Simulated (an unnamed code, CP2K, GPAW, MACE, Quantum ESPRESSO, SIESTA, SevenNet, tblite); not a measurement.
# Rock-salt LaS, size series (64 atoms) in other programs, against a plane-wave reference

How near do other programs and methods come to a plane-wave reference for rock-salt LaS, size series (64 atoms)? A plane-wave run serves as the reference.

Program: the unnamed code. Level of theory: Kohn-Sham DFT, PBE, PAW, plane waves. Results are calculated unless marked as measured.

## Step 1: The starting structure

The cell holds 64 atoms: 32 La and 32 S. Its edges and angles: a = 11.708 Å, b = 11.708 Å, c = 11.708 Å, α = 90.0°, β = 90.0°, γ = 90.0°. It derives from LaS (rock-salt), repeated 2×2×2. Rock-salt LaS (a = 5.854 Å), 2 x 2 x 2 conventional cells; every coordinate displaced by a Gaussian of 0.03 Å. Then every atom was moved at random, 0.05 Å r.m.s. a Cartesian component.

## Step 2: Plane-wave reference

The PAW files are the set soft_2.

Input file input.yaml:

```yaml
crystal:
  lattice:
    - [11.708, 0.0, 0.0]
    - [0.0, 11.708, 0.0]
    - [0.0, 0.0, 11.708]
  atoms:
    - { symbol: La, position: [0.00205, 0.00199, 0.00234] }
    - { symbol: S, position: [0.24187, 0.00433, 0.99998] }
    - { symbol: La, position: [0.00288, 0.24901, 0.24711] }
    - { symbol: S, position: [0.25018, 0.24054, 0.24891] }
    [... 54 atom lines left out ...]
    - { symbol: La, position: [0.4945, 0.7506, 0.75237] }
    - { symbol: S, position: [0.75541, 0.74922, 0.74343] }
    - { symbol: La, position: [0.75226, 0.49519, 0.74775] }
    - { symbol: S, position: [0.50686, 0.49751, 0.74824] }
    - { symbol: La, position: [0.75284, 0.7554, 0.49725] }
    - { symbol: S, position: [0.49243, 0.75381, 0.50019] }
kpoints:
  mp_grid: { grid: [1, 1, 1] }
hamiltonian:
  xc: pbe
scf:
  occupations: { method: fermi_dirac, width: 0.05 }
output:
  forces: true
  eigenvalues: true
  populations: true
  stress: true
```

The run is started by

```sh
$ dft run input.yaml --threads 4 --pin off --max-ram 8192MiB --backend cpu --events-out ev --progress --plain --runs-dir out
```

Numbers of over 12 decimals in the logs are rounded to 6 here.

The log of the run:

```text
La: projections on atomic orbitals take those of the free atom [Kr 4d10] 4f0 5s2 5p6 5d1 6s2, of charge +0.00 (hamiltonian.pseudopotentials.projection_atoms); the dataset's partial waves leave at most 1.9e-5 of an orbital's norm unspanned inside its sphere
[...]
Pseudopotentials: kind: paw
Pseudopotential: La, paw, valence charge 11, recommended cutoff 420 eV (normal), La.paw
Pseudopotential: S, paw, valence charge 6, recommended cutoff 420 eV (normal), S.paw
[...]
Crystal: 64 atoms, lattice volume = 1604.901 Å³
Basis set: ecut = 420 eV, 31439 PW (Γ), exchange–correlation on 160×160×160 points (8 copies of the dense FFT grid, shifted against one another)
Bands: 336, of which v1, the nominal top of the filled ones, is band 272 counted from 1 (271 counted from 0)
Symmetry: 1 space group operations
Space group: P1 (ITA 1), of the structure as read, at distance tolerance 1.2e-4 Å
k-points: 1
[...]
Initial density: superposition of atomic densities (neutral atoms: chi_scale 0, normalization atom), corrected by the library's trained network
Initial wavefunctions: pseudopotential atomic-orbital guess
[...]
SCF iter   1: F=—  HF=-228999.377498 eV  |F-HF|=—  |Δ(HF+E_count)|=         —  Δρ=3.09e-3  dr2=4.31e-1  ethr=1.77e-3  ⟨swp⟩=13.0  Hψ=1869  notcnv=0
preconditioner: auto → Kerker (q_TF=auto, 2.278 Å⁻¹)  [metal: Δε(μ)=0.016 eV  Ē_g=11.394 eV  σ=0.050 eV  W_gap=0.08  n_scr=340 (ndim 8)  ℏωp=20.3 eV  f_vac=0.000  D(μ)=93.46/eV (n_scr^D=924)]
[...]
SCF iter   9: F=—  HF=-228999.347517 eV  |F-HF|=—  |Δ(HF+E_count)|=   2.70e-8  Δρ=2.12e-6  dr2=2.13e-7  ethr=2.11e-10  ⟨swp⟩=3.0  Hψ=644  notcnv=0
SCF iter  10: F=-228999.347517 eV  HF=-228999.347517 eV  |F-HF|=2.88e-8  |Δ(HF+E_count)|=   1.18e-8  Δρ=8.26e-7  dr2=4.05e-8  ethr=1.84e-11  ⟨swp⟩=15.0  Hψ=1645  notcnv=0
SCF 1 converged in 10 iterations: F = -228999.347517 eV  dr2 = 4.05e-8
[...]
SCF converged after 10 iterations
Free energy (F): -228999.347517 eV
Harris-Foulkes:  -228999.347517 eV  (|F-HF|=2.88e-8)
Internal energy: -228998.589568 eV  (E = F + TS)
E sigma→0 (E₀):  -228998.968542 eV
Entropy (-TS):   -0.757949 eV (-11.843 meV/atom)
Fermi energy:    12.145345 eV
--- Per-component energies (eV) ---
[...]
Σ components = -228999.347517   (vs F -228999.347517, Δ=0.00e0)
--- Forces (eV/Å), atoms counted from 1 ---
  atom   1  La    -0.59519928     0.20794893    -0.05061755
  atom   2  S      0.57626506    -0.31234801    -0.04156426
  atom   3  La    -0.15919374    -0.19555482     0.60659501
  atom   4  S      0.00243182     0.99403034     0.11531160
[...]
atom  64  S      0.57875227    -0.21335663     0.13425523
  max |Σ_I F_I| component: 7.72e-6 eV/Å
--- Stress (GPa, compression-positive) ---
        3.338655       0.012325       0.003713
        0.012325       3.130158      -0.052880
        0.003713      -0.052880       3.381249
  P = ⅓ Tr σ = 3.2834 GPa (32.834 kbar)
--- Band table (eV) ---
  k-point 0: bands = ["-21.3202", "-21.2993", "-21.2798", "-21.2697", [... 320 levels ...], "13.2020", "13.2053", "13.2164", "13.2185", "13.2265", "13.2275", "13.2346", "13.2388", "13.2393", "13.2485", "13.2504", "13.2557"]
--- Löwdin populations: 64 sites ---
  site symbol       q [e]
     0     La     10.7485
     1      S      6.1612
     2     La     10.7941
[...]
63      S      6.1863
  spilling = 0.003339 (of n_electrons = 544.000000)
```

Wall time 48 s (4 threads of Arm Neoverse N1, shared host); peak memory 2 GiB.

In the SCF lines HF is the Harris–Foulkes energy and dr2 the Hartree energy of the density residual, in eV; the loop may stop once dr2 is under the threshold and the program's other checks hold. Hψ counts applications of the Hamiltonian.

Numbers from this run:

```yaml
free_energy: -228999.3475 eV
free_energy_per_atom: -3578.1148 eV/atom
scf_cycles: 10
pressure: 3.283 GPa
r_m_s_force_component: 0.4542 eV/Å
longest_force: 1.847 eV/Å
fermi_energy: 12.15 eV
levels_partly_filled_by_over_2_per_cent: 15
spilling_of_the_projection: 0.003339
```

Length of the force by element:

```
element  coordination  atoms  mean length of the force (eV/Å)  spread  least  most
     La           all     32                            0.671   0.313  0.216  1.85
      S           all     32                            0.778   0.289  0.396  1.61
```

Löwdin charges by element (they lack the spilled electrons, 0.028 e an atom on average):

```
element  coordination  atoms  mean charge (e)  spread   least     most
     La           all     32            0.228  0.0194   0.189    0.270
      S           all     32           -0.171  0.0397  -0.267  -0.0598
```

The levels nearest the highest filled one (over half full), pooled over k-points and spins:

```
level less the highest filled one (eV)  occupation
                                -0.194        1.97
                                -0.192        1.97
                                -0.180        1.96
                               -0.0229        1.31
                               -0.0011        1.10
                                     0        1.09
                                0.0165       0.926
                                0.0331       0.764
                                0.0546       0.574
                                0.0608       0.525
                                0.0621       0.515
                                0.0838       0.367
```

The run ends at a pressure of 3.28 GPa, with forces up to 1.8 eV/Å.

## Step 3: Structure statistics

Density 5.66 g/cm³, 25.08 Å³ an atom.

g(r), total and by pair (bins of 0.2 Å):

```
r (Å)  total  La-La   La-S   S-S
 2.70   0.45   0.00   0.91  0.00
 2.90   5.17   0.00  10.35  0.00
 3.10   1.37   0.00   2.74  0.00
 3.30   0.00   0.00   0.00  0.00
 3.50   0.00   0.00   0.00  0.00
 3.70   0.00   0.00   0.00  0.00
 3.90   0.32   0.40   0.00  0.87
 4.10   5.14  10.59   0.00  9.96
 4.30   1.53   2.97   0.00  3.17
 4.50   0.00   0.00   0.00  0.00
 4.70   0.00   0.00   0.00  0.00
 4.90   0.62   0.00   1.25  0.00
 5.10   2.35   0.00   4.71  0.00
 5.30   0.13   0.00   0.25  0.00
 5.50   0.00   0.00   0.00  0.00
 5.70   0.48   0.79   0.00  1.13
 5.90   1.21   2.63   0.00  2.19
 6.10   0.06   0.07   0.00  0.17
 6.30   0.23   0.00   0.46  0.00
 6.50   3.88   0.00   7.77  0.00
 6.70   1.47   0.00   2.93  0.00
 6.90   0.10   0.18   0.01  0.21
 7.10   2.93   6.13   0.00  5.59
 7.30   1.62   3.01   0.00  3.48
 7.50   0.01   0.00   0.00  0.05
 7.70   0.00   0.00   0.00  0.00
 7.90   0.00   0.00   0.00  0.00
```

Bonds by pair of elements; cutoffs follow the first minimum of g(r), held within bounds set by covalent radii, and pairs that aren't listed don't count as bonded:

```
pair A-B  cutoff (Å)  bonds  mean length (Å)  spread (Å)  shortest (Å)  B about A  A about B
    La-S        3.65    192             2.93       0.087          2.70          6          6
```

How many atoms have how many bonded neighbours:

```
element  mean   6
     La     6  32
      S     6  32
```

## Step 4: The other programs

The programs:
- CP2K 2026.2: Gaussian basis with GTH pseudopotentials and a plane-wave density; labels give functional, basis (MOLOPT sets; SR short-range, UZH the newer set with its own potentials), grid cutoff/relative cutoff and solver (OT: orbital transformation; TRS4, TC2, SIGN: linear-scaling purification with its sparsity filter), or its built-in tight binding.
- MACE: machine-learned potential, published weights.
- Quantum ESPRESSO 7.5: plane waves; labels (QE) give functional, pseudopotential set and cutoffs of waves/density.
- SIESTA 5.4.2: numerical atomic orbitals, whose automatically made sets are far from complete, with PseudoDojo norm-conserving potentials that we converted to its format (checked against plane waves on the same files for H, C, O, Si, Ge and Ca alone); labels give functional, basis size, energy shift and mesh cutoff.
- SevenNet: machine-learned potential, published weights.
- tblite 0.8.0: extended tight binding, driven from Python.

All use the same cell and atoms; the electronic-structure runs use the same k-mesh, and an electronic temperature of 580 K (0.05 eV) where levels are smeared.

Differences are against the plane-wave reference, forces as r.m.s. over components; share is that over the reference's r.m.s. force, slope the least-squares factor from reference forces to these. Total energies of different programs have different zeros and aren't compared.

```
                                                          run  Δ force, r.m.s. (meV/Å)  share (%)  slope  Δ pressure (GPa)  cores  CPU time  memory (GiB)
                                                    reference                        -          -      -                 -      4     3 min           2.0
CP2K PBE, DZVP-MOLOPT-SR, 300/50 Ry, diagonalisation (coarse)                     58.6       12.9  1.009             0.632      2         -             -
         CP2K PBE, DZVP-MOLOPT-SR, 600/50 Ry, diagonalisation                     58.7       12.9  1.009             0.632      4         -             -
                                  MACE MP-0b2 small potential                      102       22.4  1.069             -1.54      1         -             -
                                  MACE MPA-0 medium potential                     81.1       17.9  0.990             -1.58      1         -             -
                     QE PBE, sssp-1.3.0-efficiency, 60/480 Ry                     5.20       1.15  1.009             0.148      4         -             -
                  SIESTA PBE, DZP, shift 0.01 Ry, mesh 300 Ry                      117       25.8  1.114              2.15      2         -             -
                                      SevenNet l3i5 potential                     77.6       17.1  1.043             -1.43      1         -             -
                                              tblite GFN1-xTB                      244       53.8  0.491              2.38      1         -             -
```

Rows marked coarse were listed beforehand as settings not expected to be converged; some can still land near the reference.

CPU time is summed over cores on a shared host, where runs went side by side, so it is rough.

Runs without a result: CP2K GFN1-xTB, diagonalisation (not converged, the SCF not settling); GPAW PBE, LCAO dzp, h 0.2 Å (cut off at its time limit); GPAW PBE, plane waves 450 eV (cut off at its time limit); GPAW PBE, LCAO dzp, h 0.22 Å (cut off at its time limit); GPAW PBE, LCAO szp(dzp), h 0.2 Å (stopped at the start: ValueError: invalid literal for int() with base 10: 'b'); GPAW PBE, LCAO sz(dzp), h 0.2 Å (stopped at the start: ValueError: invalid literal for int() with base 10: 'b').

Mean charges by element (e), by run and scheme:

```
                                                 run     scheme     La      S
                                           reference     Löwdin  +0.23  -0.17
CP2K PBE, DZVP-MOLOPT-SR, 600/50 Ry, diagonalisation   Mulliken  +0.35  -0.35
CP2K PBE, DZVP-MOLOPT-SR, 600/50 Ry, diagonalisation  Hirshfeld  +0.20  -0.20
         SIESTA PBE, DZP, shift 0.01 Ry, mesh 300 Ry  Hirshfeld  +0.15  -0.15
                                     tblite GFN1-xTB   Mulliken  +0.52  -0.52
```

The reference's Löwdin charges lack the electrons that the projection spills, 0.028 e an atom on average.

Within one program, basis, potentials and functional, energies share a zero. Each run against its twin at the usual cutoff or grid and solver:

```
                                                 run                                        twin  Δ energy (meV/atom)  Δ force, r.m.s. (meV/Å)
CP2K PBE, DZVP-MOLOPT-SR, 300/50 Ry, diagonalisation  DZVP-MOLOPT-SR, 600/50 Ry, diagonalisation               0.0156                    0.362
```

A second geometry, displaced anew (every atom was moved at random, 0.06 Å r.m.s. a Cartesian component), gives an energy difference that all programs can be tested on. The reference puts it at 4.485 meV/atom.

```
                                                 run  energy less the first geometry's (meV/atom)  error (meV/atom)  force share at the second geometry (%)
                         MACE MPA-0 medium potential                                        5.536              1.05                                    19.9
                             SevenNet l3i5 potential                                        3.893            -0.591                                    20.0
                                     tblite GFN1-xTB                                      -0.2991             -4.78                                    61.7
         SIESTA PBE, DZP, shift 0.01 Ry, mesh 300 Ry                                        1.932             -2.55                                    22.1
CP2K PBE, DZVP-MOLOPT-SR, 600/50 Ry, diagonalisation                                        3.258             -1.23                                    11.2
                         MACE MP-0b2 small potential                                        3.544            -0.941                                    27.1
CP2K PBE, DZVP-MOLOPT-SR, 300/50 Ry, diagonalisation                                        3.256             -1.23                                    11.2
```

## Step 5: Summary of results

```
reference r.m.s. force component                       : 0.454 eV/Å
nearest in forces                                      : QE PBE, sssp-1.3.0-efficiency, 60/480 Ry, 1.1 %
farthest in forces                                     : tblite GFN1-xTB, 54 %
```

In words: PBE on plane waves or a grid with other potentials, cutoffs or grids, coarse settings apart, differs from the reference by 1.1 % (QE PBE, sssp-1.3.0-efficiency, 60/480 Ry) of the r.m.s. force; this holds the reference's own error, so differences of a few per cent don't tell which side is nearer the exact PBE result (QE's 60 Ry are 816 eV, against the reference's 420 eV). The PBE runs in local orbitals, coarse settings apart, differ by 13 % (CP2K PBE, DZVP-MOLOPT-SR, 600/50 Ry, diagonalisation) to 26 % (SIESTA PBE, DZP, shift 0.01 Ry, mesh 300 Ry); basis, grid and potentials can all enter. Tight binding differs by 54 % (tblite GFN1-xTB); it is another model, with fitted parameters of its own, and the xTB methods hold dispersion. Machine-learned potentials differ by 17 % (SevenNet l3i5 potential) to 22 % (MACE MP-0b2 small potential); they were trained on other programs' data. Runs with settings chosen to be coarse differ by 13 % (CP2K PBE, DZVP-MOLOPT-SR, 300/50 Ry, diagonalisation), their programs' other errors included. tblite GFN1-xTB: its pressure misses by +2.4 GPa. SIESTA PBE, DZP, shift 0.01 Ry, mesh 300 Ry stiffens the forces by a factor of 1.11 while following their directions (correlation 0.979). In pressure, SIESTA PBE, DZP, shift 0.01 Ry, mesh 300 Ry misses by +2.1 GPa, at the same functional. Charges hang on model, scheme and program or settings: among these rows the mean for La runs from +0.15 to +0.52 e. The energy difference between the two geometries, 4.48 meV/atom in the reference, is met best by SevenNet l3i5 potential (-0.591) and worst by tblite GFN1-xTB (-4.78). In the reference: 15 levels are partly filled, by over 2 % (at Γ alone): at this level the cell shows no clear gap. In the reference: mean Löwdin charges: La +0.23, S -0.17 e (they miss 0.33 % of the electrons, so they add up to more than the cell's charge). Periodic xTB results under one method name differ between programs and library versions. Machine-learned potentials mimic data converged in k, so the reference's own k-point error enters their differences. The reference's pressure of 3.3 GPa belongs to a cell and atoms that aren't relaxed at this level. The electronic-structure runs sample only Γ, in a cell whose shortest periodic width is 12 Å, which is coarse for a cell with partly filled levels. Spin–orbit coupling is left out, which matters for the levels of the heavy elements.

[Also dropped from logs without a mark: logging warnings of Python, and SIESTA's first energy breakdown and zero terms.]

[Logs are printed without paths, hosts, clocks, repeated set-up lines and the standing remarks that a program may print on its own settings, such as how far it seeks lower states.]

[Hosts, paths, dates, database ids (printed as entryN), source tags and the programs' standing remarks are cut or masked in the printed files.]
